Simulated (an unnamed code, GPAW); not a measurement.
## Energy-loss spectra of CaHfP2 (model structure) at finite momentum

What would EELS show for CaHfP2 (model structure) at finite q? The structure is a model built here, which may or may not match a known phase. It was built so: All N replaced by P and Sr replaced by Ca in the R-3m structure of SrHfN2. The cell is first relaxed with the unnamed code.

Method: DFT, PBE, plane-wave PAW (GPAW data sets), scalar-relativistic, RPA, finite momentum transfer, in GPAW 26.7.0.

This is a report of a sequence of runs, with most program output left out.

## 1. Set-up

It takes space group R-3m (No. 166, trigonal). The conventional cell has a = 3.669 Å, b = 3.669 Å, c = 19.421 Å, α = 90.00°, β = 90.00°, γ = 120.00°. Hf has 6 P at 2.48 Å nearest. Nearest to Ca lie 6 P at 2.88 Å. P has 3 Hf at 2.48 Å and 3 Ca at 2.88 Å nearest. All N replaced by P and Sr replaced by Ca in the R-3m structure of SrHfN2. Farther neighbours are not listed.

## 2. Relaxation

Spectra hang on bond lengths, so the cell is first brought to its minimum.

This step: DFT, PBE, plane-wave PAW, default files, scalar-relativistic, relaxation (unnamed code).

input.yaml

```yaml
crystal:
  lattice:
    - [1.8347262305, 1.0592796814, 6.4737481903]
    - [-1.8347262305, 1.0592796814, 6.4737481903]
    - [0.0, -2.1185593678, 6.4737481895]
  atoms:
    - { symbol: Hf, position: [0.5, 0.5, 0.5] }
    - { symbol: Ca, position: [0.0, 0.0, 0.0] }
    - { symbol: P, position: [0.767368, 0.767368, 0.767368] }
    - { symbol: P, position: [0.232632, 0.232632, 0.232632] }
kpoints:
  mp_grid: { grid: [7, 7, 7] }
scf:
  occupations: { method: fermi_dirac, width: 0.05 }
hamiltonian:
  xc: pbe
output:
  forces: true
  stress: true
relax:
  f_tol: 0.02
  max_steps: 50
  cell: {}
```

Run with:

```
$ dft run input.yaml --threads 1 --pin off --max-ram 4096MiB --backend cpu --events-out ev --progress --plain --runs-dir out
```

The job ended after 25 s (1 thread of Arm Neoverse V2, shared host; peak memory 0.41 GiB).

Relaxation path:

| step | energy less that of the first step (eV) | largest force component (eV/Å) | pressure (GPa) | volume (Å³) |
| --- | --- | --- | --- | --- |
| 1 | 0.0000 | 3.0179 | 16.74 | 75.49 |
| 2 | -0.8304 | 0.3768 | 1.18 | 82.16 |
| 3 | -0.8443 | 0.1296 | -0.22 | 84.22 |
| 4 | -0.8537 | 0.0033 | -0.05 | 83.88 |
| 5 | -0.8537 | 0.0010 | 0.00 | 83.82 |
| 6* | -0.8558 | 0.0020 | 0.02 | 83.82 |

Relaxation steps marked * repeat the geometry before them on a plane-wave basis chosen anew for their cell, so energy and pressure can jump there.

The run keeps the 12 symmetry operations that it works with, so distortions that break them were not tested.

| conventional cell, symmetrised | before | after | change |
| --- | --- | --- | --- |
| a (Å) | 3.669 | 3.830 | +4.4 % |
| b (Å) | 3.669 | 3.830 | +4.4 % |
| c (Å) | 19.421 | 19.799 | +1.9 % |
| volume (Å³/atom) | 18.87 | 20.96 | +11.0 % |

The atoms that moved most (Å, as changes of fractional coordinates times the final cell):

| atom | dx | dy | dz | length |
| --- | --- | --- | --- | --- |
| P4 | 0.000 | 0.000 | 0.163 | 0.163 |
| P3 | 0.000 | 0.000 | -0.163 | 0.163 |

Final coordinates:

```xyz
4
Lattice="1.9148 1.1055 6.5995 -1.9148 1.1055 6.5995 0.0000 -2.2111 6.5995" Properties=species:S:1:pos:R:3 pbc="T T T"
Hf    0.0000    0.0000    9.8993
Ca    0.0000    0.0000    0.0000
P     0.0000    0.0000   15.0299
P     0.0000    0.0000    4.7687
```

The relaxation ends with a largest force component of 0.0020 eV/Å and a pressure of 0.02 GPa.

## 3. Ground state

First the ground state: is it a metal or has it a gap?

This step: DFT, PBE, plane-wave PAW (GPAW data sets), scalar-relativistic, ground state (GPAW 26.7.0).

gs.py

```python
from ase import Atoms
from ase.dft.bandgap import bandgap
from gpaw import GPAW, PW, FermiDirac

atoms = Atoms(['Hf', 'Ca', 'P', 'P'],
              cell=[[1.914836537812, 1.105531388831, 6.599509516890],
                    [-1.914836537812, 1.105531388831, 6.599509516890],
                    [0.000000000000, -2.211062782848, 6.599509516021]],
              scaled_positions=[[0.500000000000, 0.500000000000, 0.500000000000],
                                [0.000000000000, 0.000000000000, 0.000000000000],
                                [0.759141014800, 0.759141014800, 0.759141014800],
                                [0.240858985200, 0.240858985200, 0.240858985200]],
              pbc=[True, True, True])
atoms.calc = GPAW(mode=PW(500), xc='PBE', kpts={'size': (7, 7, 7), 'gamma': True},
                  occupations=FermiDirac(0.05), maxiter=150, txt='gs.txt')
print('energy (eV)', atoms.get_potential_energy())
print('Fermi level (eV)', atoms.calc.get_fermi_level())
print('valence electrons', atoms.calc.get_number_of_electrons())
print('gap (eV)', bandgap(atoms.calc, output=None)[0])
print('direct gap (eV)', bandgap(atoms.calc, direct=True, output=None)[0])
atoms.calc.write('gs.gpw')
```

Run with:

```
$ OMP_NUM_THREADS=1 python gs.py
```

This step gave:

* energy: -25.33 eV
* Fermi energy: 6.958 eV
* electrons: 32

There are states at the Fermi level within the smearing, so the occupations stay smeared.

## 4. Bands for the response

At the fixed density, many empty bands are solved on the mesh of the response, since the spectrum sums over them.

This step: DFT, PBE, plane-wave PAW (GPAW data sets), scalar-relativistic, bands at fixed density (GPAW 26.7.0).

nscf.py

```python
from ase.dft.bandgap import bandgap
from gpaw import GPAW, FermiDirac

calc = GPAW('gs.gpw').fixed_density(kpts={'size': (10, 10, 10), 'gamma': True}, nbands=62, convergence={'bands': 56},
                                    occupations=FermiDirac(0.05), txt='nscf.txt')
print('gap (eV)', bandgap(calc, output=None)[0])
print('direct gap (eV)', bandgap(calc, direct=True, output=None)[0])
print('top band over the Fermi level (eV)', min(calc.get_eigenvalues(kpt=k)[55] for k in range(len(calc.get_ibz_k_points()))) - calc.get_fermi_level())
calc.write('full.gpw', mode='all')
```

Run with:

```
$ OMP_NUM_THREADS=1 python nscf.py
```

## 5. Loss at finite momentum

At finite momentum transfer the loss function −Im 1/ε shows plasmons and single-particle transitions.

This step: DFT, PBE, plane-wave PAW (GPAW data sets), scalar-relativistic, RPA, finite momentum transfer (GPAW 26.7.0).

eels.py

```python
import numpy as np
from gpaw.response.df import DielectricFunction

df = DielectricFunction('full.gpw', frequencies={'type': 'nonlinear', 'domega0': 0.03, 'omega2': 8},
                        ecut=60,
                        eta=0.2,
                        nbands=56,
                        txt='df.txt')
for i, q_c in enumerate([[0.1000000000, 0.0000000000, 0.0000000000], [0.2000000000, 0.0000000000, 0.0000000000], [0.5000000000, 0.0000000000, 0.0000000000]]):
    df.get_eels_spectrum(xc='RPA', q_c=np.array(q_c), filename=f'eels_{i}.csv')
```

Run with:

```
$ OMP_NUM_THREADS=1 python eels.py
```

Read-outs, printed or worked out from the files:

| Property | Result |
| --- | --- |
| centre of weight of the strongest loss peak in the window | 17.90 eV |

The momentum lies along (0.85, 0.49, 0.17); shown as far as the bands summed reach, 25 eV; sum at mesh points, not converged in k. The loss function −Im 1/ε(q,E) by energy loss; read off at these points:

| energy loss (eV) | q = 0.19 Å⁻¹ | q = 0.38 Å⁻¹ | q = 0.96 Å⁻¹ |
| --- | --- | --- | --- |
| 0.0 | 0 | 0 | 0 |
| 1.0 | 0.0325 | 0.0183 | 0.00921 |
| 2.0 | 0.0543 | 0.0412 | 0.0255 |
| 3.0 | 0.124 | 0.0924 | 0.0519 |
| 4.0 | 0.101 | 0.111 | 0.102 |
| 5.0 | 0.109 | 0.115 | 0.150 |
| 6.0 | 0.137 | 0.139 | 0.150 |
| 7.0 | 0.188 | 0.177 | 0.163 |
| 8.0 | 0.212 | 0.205 | 0.221 |
| 9.0 | 0.234 | 0.249 | 0.278 |
| 10.0 | 0.318 | 0.323 | 0.305 |
| 11.0 | 0.546 | 0.519 | 0.319 |
| 12.0 | 0.695 | 0.605 | 0.353 |
| 13.0 | 0.676 | 0.643 | 0.393 |
| 14.0 | 0.926 | 0.862 | 0.502 |
| 15.0 | 1.11 | 1.05 | 0.565 |
| 16.0 | 1.70 | 1.42 | 0.687 |
| 17.0 | 2.23 | 1.91 | 0.882 |
| 17.7 | 2.53 | 2.17 | 1.13 |
| 18.0 | 2.47 | 2.24 | 1.18 |
| 19.0 | 2.16 | 2.12 | 1.18 |
| 20.0 | 1.54 | 1.65 | 1.20 |
| 20.8 | 0.855 | 1.12 | 1.29 |
| 21.0 | 0.776 | 1.02 | 1.28 |
| 22.0 | 0.587 | 0.744 | 1.25 |
| 23.0 | 0.436 | 0.555 | 1.14 |
| 24.0 | 0.355 | 0.420 | 0.839 |

The loss function −Im 1/ε(q,E) (q = 0.19 Å⁻¹) has its highest peak at 17.7 eV.

## 6. Outcome

- centre of weight of the strongest loss peak in the window (loss at finite momentum, q = 0.19 per Å): 17.9 eV

At q = 0.19 Å⁻¹ the loss function has distinct maxima near 17.7 eV. Heights and fine structure depend on the k-mesh and the broadening typed. Spin-orbit coupling is left out although heavy atoms are present. The window ends at 25 eV, and stronger loss can lie above it. 

[Machine, clock and banner lines and Python warnings are left out of the logs.]

[Logs are printed without paths, hosts, clocks, repeated set-up lines and the standing remarks that a program may print on its own settings, such as how far it seeks lower states.]

[Hosts, paths, dates, database ids (printed as entryN), source tags and the programs' standing remarks are cut or masked in the printed files.]
